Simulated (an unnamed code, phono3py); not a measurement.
# Heat carried by phonons in AlAs (F-43m)

Aim: the lattice thermal conductivity of AlAs against temperature, and which phonons carry it.

What experiment has found for this phase:
- thermal conductivity 98 W/m/K near room temperature (given in “Combining the AFLOW GIBBS and Elastic Libraries to efficiently and robustly screen thermo-mechanical properties of solids”, 2017, arXiv:1611.05714)

Calculated with the unnamed code; DFT LDA, scalar-relativistic, plane waves, PAW.

**1. The starting structure**

It takes space group F-43m (No. 216, cubic). The conventional cell has a = 5.661 Å, b = 5.661 Å, c = 5.661 Å, α = 90.00°, β = 90.00°, γ = 90.00°. Nearest to Al lie 4 As at 2.45 Å. Nearest to As lie 4 Al at 2.45 Å. Farther neighbours are not listed.

Structure file:

```cif
data_structure
_symmetry_space_group_name_H-M 'P 1'
_symmetry_Int_Tables_number 1
_cell_length_a 4.0028
_cell_length_b 4.0028
_cell_length_c 4.0028
_cell_angle_alpha 60.000
_cell_angle_beta 60.000
_cell_angle_gamma 60.000
_cell_volume 45.35
loop_
_atom_site_label
_atom_site_type_symbol
_atom_site_fract_x
_atom_site_fract_y
_atom_site_fract_z
_atom_site_occupancy
Al1 Al 0.00000 0.00000 0.00000 1
As2 As 0.25000 0.25000 0.25000 1
```

**2. Probe on a coarse mesh**

Before spending time, one coarse run tells the gap and the pressure of the starting cell.

The input, input.yaml:

```yaml
crystal:
  lattice:
    - [0.0, 2.8304, 2.8304]
    - [2.8304, 0.0, 2.8304]
    - [2.8304, 2.8304, 0.0]
  atoms:
    - { symbol: Al, position: [0.0, 0.0, 0.0] }
    - { symbol: As, position: [0.25, 0.25, 0.25] }
kpoints:
  mp_grid: { grid: [6, 6, 6] }
hamiltonian:
  xc: lda
scf:
  occupations: { method: gaussian, width: 0.1 }
output:
  forces: true
  stress: true
  eigenvalues: true
```

Launch:

```console
> dft run input.yaml --threads 4 --pin off --max-ram 16384MiB --backend cpu --events-out ev --progress --plain --runs-dir out
```

Numbers of over 12 decimals in the logs are rounded to 6 here.

Log:

```text
Engine: dft, aarch64-unknown-linux-gnu
Pseudopotentials: kind: paw
Pseudopotential: Al, paw, valence charge 3, recommended cutoff 420 eV (normal), Al.paw
Pseudopotential: As, paw, valence charge 15, recommended cutoff 420 eV (normal), As.paw
Functional definition: SPW92
  exchange = slater_x
  correlation = pw_c
Crystal: 2 atoms, lattice volume = 45.350 Å³
Basis set: ecut = 420 eV, 893 PW (Γ)
Bands: 13, of which v1, the nominal top of the filled ones, is band 9 counted from 1 (8 counted from 0)
Symmetry: 24 space group operations
Space group: F-43m (ITA 216), of the structure as read, at distance tolerance 3.6e-5 Å
k-points: 16 of 216 (time reversal used)
Non-local potential: Al, projectors of the file, l = 0: 2, l = 1: 2, l = 2: 1
Non-local potential: As, projectors of the file, l = 0: 2, l = 1: 2, l = 2: 3, l = 3: 1
PAW form: soft (Blöchl's): semilocal exchange-correlation on the pseudo side does not see the compensation charge
PAW frozen core: Al, regenerated for the run's functional, and the local potential with it (the file was generated under x = pbe(κ = 0.804, μ = 0.219515), c = pbe(β = 0.066725))
PAW frozen core: As, regenerated for the run's functional, and the local potential with it (the file was generated under x = pbe(κ = 0.804, μ = 0.219515), c = pbe(β = 0.066725))
PAW one-centre angular grid: Al, 110 points (default); XC on 64 Gauss nodes
PAW one-centre angular grid: As, 590 points (default); XC on 64 Gauss nodes
Initial density: superposition of atomic densities (neutral atoms: chi_scale 0, normalization atom), corrected by the library's trained network
Initial wavefunctions: pseudopotential atomic-orbital guess
Functional: x = slater, c = lda
SCF iter   1: F=—  HF=-5287.476707 eV  |F-HF|=—  |Δ(HF+E_count)|=         —  Δρ=3.90e-3  dr2=3.54e-3  ethr=1.77e-3  ⟨swp⟩=5.2  Hψ=1214  notcnv=0
preconditioner: auto → none  [insulator: Δε(μ)=1.341 eV  Ē_g=9.854 eV  σ=0.100 eV  W_gap=1.00  n_scr=14 (ndim 8)  ℏωp=15.6 eV  f_vac=0.006  D(μ)=0.00/eV (n_scr^D=0)  ε∞_Penn≈3.5]
SCF iter   2: F=—  HF=-5287.475766 eV  |F-HF|=—  |Δ(HF+E_count)|=   9.40e-4  Δρ=1.93e-3  dr2=7.91e-4  ethr=1.97e-5  ⟨swp⟩=1.4  Hψ=353  notcnv=0
SCF iter   3: F=—  HF=-5287.475659 eV  |F-HF|=—  |Δ(HF+E_count)|=   1.07e-4  Δρ=1.35e-4  dr2=8.36e-6  ethr=4.39e-6  ⟨swp⟩=1.4  Hψ=244  notcnv=0
SCF iter   4: F=—  HF=-5287.475657 eV  |F-HF|=—  |Δ(HF+E_count)|=   2.70e-6  Δρ=1.42e-5  dr2=6.59e-8  ethr=4.64e-8  ⟨swp⟩=2.0  Hψ=349  notcnv=0
iter 5 did not close the SCF: its close was put off for the readings that it lacked (scf_convergence_deferred on its scf_iter line)
SCF iter   5: F=-5287.475656 eV  HF=-5287.475656 eV  |F-HF|=4.27e-8  |Δ(HF+E_count)|=   3.41e-7  Δρ=1.03e-5  dr2=2.54e-8  ethr=3.66e-10  ⟨swp⟩=2.0  Hψ=352  notcnv=0
SCF iter   6: F=-5287.475656 eV  HF=-5287.475656 eV  |F-HF|=9.48e-9  |Δ(HF+E_count)|=   1.51e-8  Δρ=2.96e-6  dr2=5.48e-9  ethr=1.41e-10  ⟨swp⟩=2.0  Hψ=711  notcnv=0
SCF 1 converged in 6 iterations: F = -5287.475656 eV  dr2 = 5.48e-9
  greatest PAW one-centre occupation: 0.999 electrons in one spin orbital (limit 2), on the As atom at site 1 (counted from 0), in its partial waves of l = 2
SCF converged after 6 iterations
Free energy (F): -5287.475656 eV
Harris-Foulkes:  -5287.475656 eV  (|F-HF|=9.48e-9)
Internal energy: -5287.475656 eV  (E = F + TS)
E sigma→0 (E₀):  -5287.475656 eV
Fermi energy:    6.799699 eV
--- Per-component energies (eV) ---
  E_band       = -272.305807
  E_kinetic    = 127.364220
  E_local      = -2122.671832  (includes V_loc(G=0)·N_el)
  E_nonlocal   = -654.139852
  E_hartree    = 1132.046475
  E_xc         = -118.396404
  E_vxc        = -109.058343  (∫ρ·V_xc dr)
  E_paw        = -2197.473157  (= ΣΔE_a)
  E_vpaw       = 222.103522  (= ΣTr[D̂ρ^β])
  E_aug_tail   = 0.000005  (compensation charges beyond the density's cutoff)
  E_ewald      = -1456.336059
  E_core_change = 2.130947  (= ΣΔE_core)
  E_smearing   = -0.000000  (= −TS)
  E_closure    = 0.000000  (closes the sum)
  Σ components = -5287.475656   (vs F -5287.475656, Δ=0.00e0)
--- Forces (eV/Å), atoms counted from 1 ---
  atom   1  Al     0.00000000    -0.00000000     0.00000000
  atom   2  As    -0.00000000    -0.00000000     0.00000000
  max |Σ_I F_I| component: 1.90e-16 eV/Å
--- Stress (GPa, compression-positive) ---
       -1.216580      -0.000000      -0.000000
       -0.000000      -1.216580       0.000000
       -0.000000       0.000000      -1.216580
  P = ⅓ Tr σ = -1.2166 GPa (-12.166 kbar)
--- Band table (eV; the first three rows and the last of 16) ---
  k-point 0: bands = [... 5 lower, -5.7833, 6.1267, 6.1267, 6.1267, 7.9732, 10.3891, 10.3891, 10.3891]
  k-point 1: bands = [... 5 lower, -5.5169, 3.9968, 5.8652, 5.8652, 8.8152, 10.8216, 10.8216, 11.2226]
  k-point 2: bands = [... 5 lower, -4.8444, 1.6115, 5.4673, 5.4673, 8.3690, 10.9571, 10.9571, 13.4799]
  k-point 15: bands = [... 5 lower, -3.8142, 0.9288, 3.1818, 3.4325, 9.2190, 10.1660, 13.1608, 13.8765]
```

It took 0.44 s on 4 threads of Arm Neoverse V1, shared host; peak memory 0.28 GiB.

The column dr2 measures how far the density is from self-consistency, as an energy; F and HF (Harris–Foulkes) agree once it is small.

Numbers from this step:

```
pressure          : -1.217 GPa
gap on the k-mesh : 1.346 eV
volume per atom   : 22.67 Å³
```

The start is under -1.2 GPa at this level and looks like an insulator or semiconductor on this mesh.

**3. Finding the static equilibrium**

The vibrations must be taken about the equilibrium of this functional, not about the starting cell, so the structure is relaxed.

input.yaml, the sections that differ from step 2:

```yaml
kpoints:
  mp_grid: { grid: [8, 8, 8] }
scf:
  occupations: { method: gaussian, width: 0.02 }
output:
  forces: true
  stress: true
  eigenvalues: true
  write_density: true
  write_potential: true
  elf: true
  volumetric_format: npy
relax:
  adjacent_minimum: "off"
  f_tol: 0.005
  max_steps: 80
  cell: { stress_tol: 0.05 }
# crystal, hamiltonian: as in step 2
```

Log:

```text
[...]
Crystal: 2 atoms, lattice volume = 45.350 Å³
Basis set: ecut = 420 eV, 893 PW (Γ)
Bands: 13, of which v1, the nominal top of the filled ones, is band 9 counted from 1 (8 counted from 0)
Symmetry: 24 space group operations
[...]
k-points: 29 of 512 (time reversal used)
[...]
SCF iter   1: F=—  HF=-5287.488110 eV  |F-HF|=—  |Δ(HF+E_count)|=         —  Δρ=4.01e-3  dr2=4.03e-3  ethr=1.77e-3  ⟨swp⟩=6.0  Hψ=2368  notcnv=0
[...]
SCF iter   6: F=-5287.487017 eV  HF=-5287.487017 eV  |F-HF|=3.33e-10  |Δ(HF+E_count)|=   3.83e-8  Δρ=2.73e-6  dr2=1.70e-9  ethr=1.67e-10  ⟨swp⟩=5.1  Hψ=2017  notcnv=0
SCF 1 converged in 6 iterations: F = -5287.487017 eV  dr2 = 1.70e-9
[...]
relax step   1: F+E_penalty+E_count = -5287.48701721 eV  Δ(F+E_penalty+E_count) = +0.000e0 eV  max|allowed force component| = 8.847e-17 eV/Å  Δτ_max = 0.0000 Å  P = -1.229 GPa  Ω = 45.350 Å³  (6 SCF iters, dr2 threshold 1.00e-7 eV, accepted)
Crystal: 2 atoms, lattice volume = 44.691 Å³
[...]
iter 1 solved again at ethr=2.09e-6 eV; its pass at ethr=3.10e-3 eV (dr2=3.76e-4 eV) is discarded
[...]
SCF iter   4: F=-5287.490044 eV  HF=-5287.490044 eV  |F-HF|=4.07e-8  |Δ(HF+E_count)|=   1.77e-6  Δρ=2.22e-5  dr2=1.36e-7  ethr=1.11e-9  ⟨swp⟩=6.2  Hψ=2239  notcnv=0
SCF 2 converged in 4 iterations: F = -5287.490044 eV  dr2 = 1.36e-7
relax step   2: F+E_penalty+E_count = -5287.49004406 eV  Δ(F+E_penalty+E_count) = -3.027e-3 eV  max|allowed force component| = 3.444e-17 eV/Å  Δτ_max = 0.0000 Å  P = -0.163 GPa  Ω = 44.691 Å³  energy of the carried Pulay correction = +1.368e-4 eV  (4 SCF iters, dr2 threshold 2.00e-7 eV, accepted)
Crystal: 2 atoms, lattice volume = 44.592 Å³
[...]
SCF iter   4: F=-5287.490114 eV  HF=-5287.490114 eV  |F-HF|=8.12e-10  |Δ(HF+E_count)|=   5.49e-8  Δρ=3.66e-6  dr2=3.58e-9  ethr=3.69e-10  ⟨swp⟩=7.2  Hψ=2064  notcnv=0
SCF 3 converged in 4 iterations: F = -5287.490114 eV  dr2 = 3.58e-9
relax step   3: F+E_penalty+E_count = -5287.49011388 eV  Δ(F+E_penalty+E_count) = -6.982e-5 eV  max|allowed force component| = 1.941e-17 eV/Å  Δτ_max = 0.0000 Å  P = +0.004 GPa  Ω = 44.592 Å³  energy of the carried Pulay correction = +1.575e-4 eV  (4 SCF iters, dr2 threshold 6.64e-8 eV, accepted)
[...]
SCF iter   5: F=-5287.489962 eV  HF=-5287.489962 eV  |F-HF|=9.09e-13  |Δ(HF+E_count)|=  3.09e-11  Δρ=4.78e-8  dr2=3.56e-13  ethr=1.00e-12  ⟨swp⟩=5.0  Hψ=1360  notcnv=0
SCF 4 converged in 5 iterations: F = -5287.489962 eV  dr2 = 3.56e-13
relax step   4: F+E_penalty+E_count = -5287.48996166 eV  Δ(F+E_penalty+E_count) = +1.522e-4 eV  max|allowed force component| = 1.070e-17 eV/Å  Δτ_max = 0.0000 Å  P = -0.000 GPa  Ω = 44.592 Å³  stress off target by 6.12e-5 GPa  SCF on the basis re-selected at this cell (its energy is not comparable with the rows above)  (5 SCF iters)
basis re-selected at this cell: Δ(F+E_penalty+E_count) = +1.522e-4 eV, ΔP = -0.005 GPa vs the last step (what re-selecting the basis moved, of the pressure what is left beyond the Pulay correction that the steps carried, after the strain that the cell walked since its last selection, with what the two solves' SCF thresholds leave and, on support functions, any second-order correction that the steps lacked; it is no m [...]
SCF converged after 5 iterations
Free energy (F): -5287.489962 eV
[...]
Internal energy: -5287.489962 eV  (E = F + TS)
E sigma→0 (E₀):  -5287.489962 eV
Fermi energy:    6.967843 eV
[...]
--- Stress (GPa, compression-positive) ---
       -0.000061      -0.000000      -0.000000
       -0.000000      -0.000061       0.000000
       -0.000000       0.000000      -0.000061
  P = ⅓ Tr σ = -0.0001 GPa (-0.001 kbar)
--- Band table (eV; the first three rows and the last of 29) ---
  k-point 0: bands = [... 5 lower, -5.6979, 6.3061, 6.3061, 6.3061, 8.2878, 10.6025, 10.6025, 10.6025]
  k-point 1: bands = [... 5 lower, -5.5427, 4.8471, 6.1435, 6.1435, 9.0571, 10.8867, 10.8867, 10.9905]
  k-point 2: bands = [... 5 lower, -5.1118, 2.8633, 5.8231, 5.8231, 8.8724, 11.2230, 11.2230, 12.7303]
  k-point 28: bands = [... 5 lower, -3.6656, 1.1726, 3.0531, 3.4215, 10.5672, 11.9653, 11.9919, 12.3132]
--- Relaxed structure (3 steps of the walk, 3 accepted, 1 SCFs on fresh bases) ---
  F+E_penalty+E_count = -5287.48996166 eV   max|allowed force component| = 1.070e-17 eV/Å   (the final SCF, on the basis selected at the relaxed cell)
  cell:  # Å, volume = 44.5917 Å³
    - [0, 2.814544, 2.814544]
    - [2.814544, 0, 2.814544]
    - [2.814544, 2.814544, 0]
  atoms:
    - { symbol: Al, position: [0, 0, 0] }
    - { symbol: As, position: [0.250000, 0.250000, 0.250000] }
```

It took 2.3 s on 4 threads; peak memory 0.33 GiB.

The steps of the relaxation:

| step | energy less that of the first step (eV) | largest force component (eV/Å) | pressure (GPa) | volume (Å³) |
| --- | --- | --- | --- | --- |
| 1 | 0.0000 | 0.0000 | -1.23 | 45.35 |
| 2 | -0.0030 | 0.0000 | -0.16 | 44.69 |
| 3 | -0.0031 | 0.0000 | 0.00 | 44.59 |
| 4* | -0.0029 | 0.0000 | 0.00 | 44.59 |

Relaxation steps marked * repeat the geometry before them on a plane-wave basis chosen anew for their cell, so energy and pressure can jump there.

The run keeps the 24 symmetry operations that it works with, so distortions that break them were not tested.

| conventional cell, symmetrised | before | after | change |
| --- | --- | --- | --- |
| a (Å) | 5.661 | 5.629 | -0.6 % |
| b (Å) | 5.661 | 5.629 | -0.6 % |
| c (Å) | 5.661 | 5.629 | -0.6 % |
| volume (Å³/atom) | 22.67 | 22.30 | -1.7 % |

The relaxed structure:

```xyz
2
Lattice="0.0000 2.8145 2.8145 2.8145 0.0000 2.8145 2.8145 2.8145 0.0000" Properties=species:S:1:pos:R:3 pbc="T T T"
Al    0.0000    0.0000    0.0000
As    1.4073    1.4073    1.4073
```

Numbers from this step:

* pressure: -6.12e-5 GPa
* gap on the k-mesh: 1.323 eV
* volume per atom: 22.30 Å³

ELF in the ac plane of a cell with a along [110], b along [-110] and c along [001] of the cube at fractional y = 0.000, with atoms of Al and As within 0.2 Å of it. It is the smooth field of the valence electrons, not physical close to the nuclei.

Ten even steps from '_' (0.02) to '@' (0.89), each cell a mean:
```
__::%%@@%%####%%@@++____::%%@@%%####%%@@++__
::##@@@@##**##%%@@@@==::##@@@@##**##%%@@@@==
==%%@@%%++--==##@@@@**==%%@@%%++--==##@@@@**
--**####--..::++####==--**####--..::++####==
..--****++----****++::..--****++----****++::
__..==**********++--____..==**********++--__
____::++**####**--..______::++**####**--..__
______::==++++--..__________::==++++--..____
________..::..________________..::..________
____________________________________________
....______________........______________....
----::__________..::------::__________..::--
----::..______..::--------::..______..::----
__..::--::..::::--..____..::--::..::::--..__
..__==**++++++**++..__..__==**++++++**++..__
```
Columns run along a (8.0 Å), rows up along c (5.6 Å), edges of the conventional cell, whose origin can differ from the input's. Atoms in or near the plane, at fractional coordinates: Al at (0.50, 0.00), Al at (0.00, 0.00), As at (0.75, 0.75), As at (0.25, 0.75).

Valence density in the ac plane of a cell with a along [110], b along [-110] and c along [001] of the cube at fractional y = 0.000, with atoms of Al and As within 0.2 Å of it. It is the smooth field of the valence electrons, not physical close to the nuclei.

Ten steps, logarithmic in the rise over the least value, from '_' (0 e/Å³) to '@' (27 e/Å³), each cell a mean:
```
____................______................__
__....::--==--::::....__....::--==--::::....
__....--++%%##==::....__....--++%%##==::....
__....--##@@@@++::..____....--##@@@@++::..__
____..::**%%##==..________..::**%%##==..____
______..--==--::..__________..--==--::..____
________........______________........______
____________________________________________
____________________________________________
____________________________________________
____________________________________________
____________________________________________
____________________________________________
____________________________________________
________________..____________________..____
```
Columns run along a (8.0 Å), rows up along c (5.6 Å), edges of the conventional cell, whose origin can differ from the input's. Atoms in or near the plane, at fractional coordinates: Al at (0.50, 0.00), Al at (0.00, 0.00), As at (0.75, 0.75), As at (0.25, 0.75).

Electrostatic potential energy in the ac plane of a cell with a along [110], b along [-110] and c along [001] of the cube at fractional y = 0.000, with atoms of Al and As within 0.2 Å of it. With pseudopotentials it is smooth inside the atoms' cores, unlike the true potential.

Ten even steps from '0' (-11 eV) to '9' (11 eV), each cell a mean:
```
4026766740240267667402
0144111352001441113520
4561386046545613860465
8860799237888607992378
9971386058999713860589
9985111379999851113799
9998756799999987567999
9999989999999999899999
9999999999999999999999
9999999999999999999999
9999999999999999999999
7789999988777899999887
1368999875213689998752
1037999850010379998500
5116898740451168987404
```
Columns run along a (8.0 Å; values clipped at the 3rd and 97th percentile), rows up along c (5.6 Å), edges of the conventional cell, whose origin can differ from the input's. Atoms in or near the plane, at fractional coordinates: Al at (0.50, 0.00), Al at (0.00, 0.00), As at (0.75, 0.75), As at (0.25, 0.75).

The relaxation ends with a pressure of 0.00 GPa.

**4. Tight relaxation**

The thresholds are tightened for a last relaxation ahead of the phonons, and where mesh or smearing change with them the cell follows.

The input, input.yaml:

```yaml
crystal:
  lattice:
    - [0.0, 2.8145444998, 2.8145444998]
    - [2.8145444998, 0.0, 2.8145444998]
    - [2.8145444998, 2.8145444998, 0.0]
  atoms:
    - { symbol: Al, position: [0.0, 0.0, 0.0] }
    - { symbol: As, position: [0.25, 0.25, 0.25] }
kpoints:
  mp_grid: { grid: [9, 9, 9] }
hamiltonian:
  xc: lda
scf:
  occupations: { method: fixed }
output:
  forces: true
  stress: true
  eigenvalues: true
relax:
  adjacent_minimum: "off"
  f_tol: 0.001
  max_steps: 60
  cell: { stress_tol: 0.01 }
```

Log:

```text
[...]
Crystal: 2 atoms, lattice volume = 44.592 Å³
Basis set: ecut = 420 eV, 893 PW (Γ)
Bands: 13, of which v1, the nominal top of the filled ones, is band 9 counted from 1 (8 counted from 0)
Symmetry: 24 space group operations
[...]
k-points: 35 of 729 (time reversal used)
[...]
k-point 34: bands = [... 5 lower, -3.7205, 1.1840, 3.0061, 3.6886, 10.3562, 11.5214, 11.7330, 13.4862]
--- Relaxed structure (1 steps of the walk, 1 accepted, 1 SCFs on fresh bases) ---
[...]
cell:  # Å, volume = 44.5917 Å³
    - [0.0, 2.8145444998, 2.8145444998]
    - [2.8145444998, 0.0, 2.8145444998]
    - [2.8145444998, 2.8145444998, 0.0]
  atoms:
    - { symbol: Al, position: [0.0, 0.0, 0.0] }
    - { symbol: As, position: [0.25, 0.25, 0.25] }
[key lines of the parts left out:]
SCF converged after 5 iterations
Free energy (F): -5287.491078 eV
Fermi energy:    6.305439 eV
P = ⅓ Tr σ = 0.0004 GPa (0.004 kbar)
```

Elapsed: 1.4 s, on 4 threads; peak memory 0.32 GiB.

Little changed from the start: no atom moved by 0.005 Å and no cell edge by 0.1 %.

This step gave:

```
pressure          : 3.87e-4 GPa
gap on the k-mesh : 1.394 eV
```

The residual pressure is 3.9e-4 GPa, small enough for phonons.

**5. An input with a fault**

This input was changed on purpose, to see how the program answers.

input.yaml, the sections that differ from step 4:

```yaml
kpoints:
  mp_grid: { grid: [6, 6, 6] }
scf:
  occupations: { method: fixed }
  max_iter: 60
output:
  eigenvalues: true
phonons:
  supercell: [2, 2, 2]
  dielectric: false
  third_order: { supercell: [2, 2, 2], pair_cutoff: 1.0 }
  lattice_thermal_conductivity:
    qmesh: [9, 9, 9]
    temperatures: [300]
    isotope_mass_variance: [{ species: Al, variance: 0.0 }, { species: As, variance: 0.0 }]
# crystal, hamiltonian: as in step 4
# relax: removed
```

Log:

```text
Error: invalid value for `phonons.third_order.pair_cutoff`: 1.0000 Å reaches no neighbour of site 0 of the crystal (counted from 0; the nearest site to it is 2.4375 Å away), so of that site only on-site third-order constants would be kept, which the sum rule sets to zero whatever the forces; raise pair_cutoff past that separation, and enlarge phonons.third_order.supercell if that is not below half its shortest translation
```

Run time: 0.1 s. Hardware: 4 threads; peak memory 0.097 GiB.

The program refused the input before any cycle.

The program's message: “Error: invalid value for `phonons.third_order.pair_cutoff`: 1.0000 Å reaches no neighbour of site 0 of the crystal (counted from 0; the nearest site to it is 2.4375 Å away), so of that site only on-si …”

The fault put into the input: a pair cutoff that reaches no neighbour.

(Part 1 of 3 ends here.)

[Logs are printed without paths, hosts, clocks, repeated set-up lines and the standing remarks that a program may print on its own settings, such as how far it seeks lower states.]

[Hosts, paths, dates, database ids (printed as entryN), source tags and the programs' standing remarks are cut or masked in the printed files.]

[A step with changed settings may run another functional than the one named; its input shows which.]
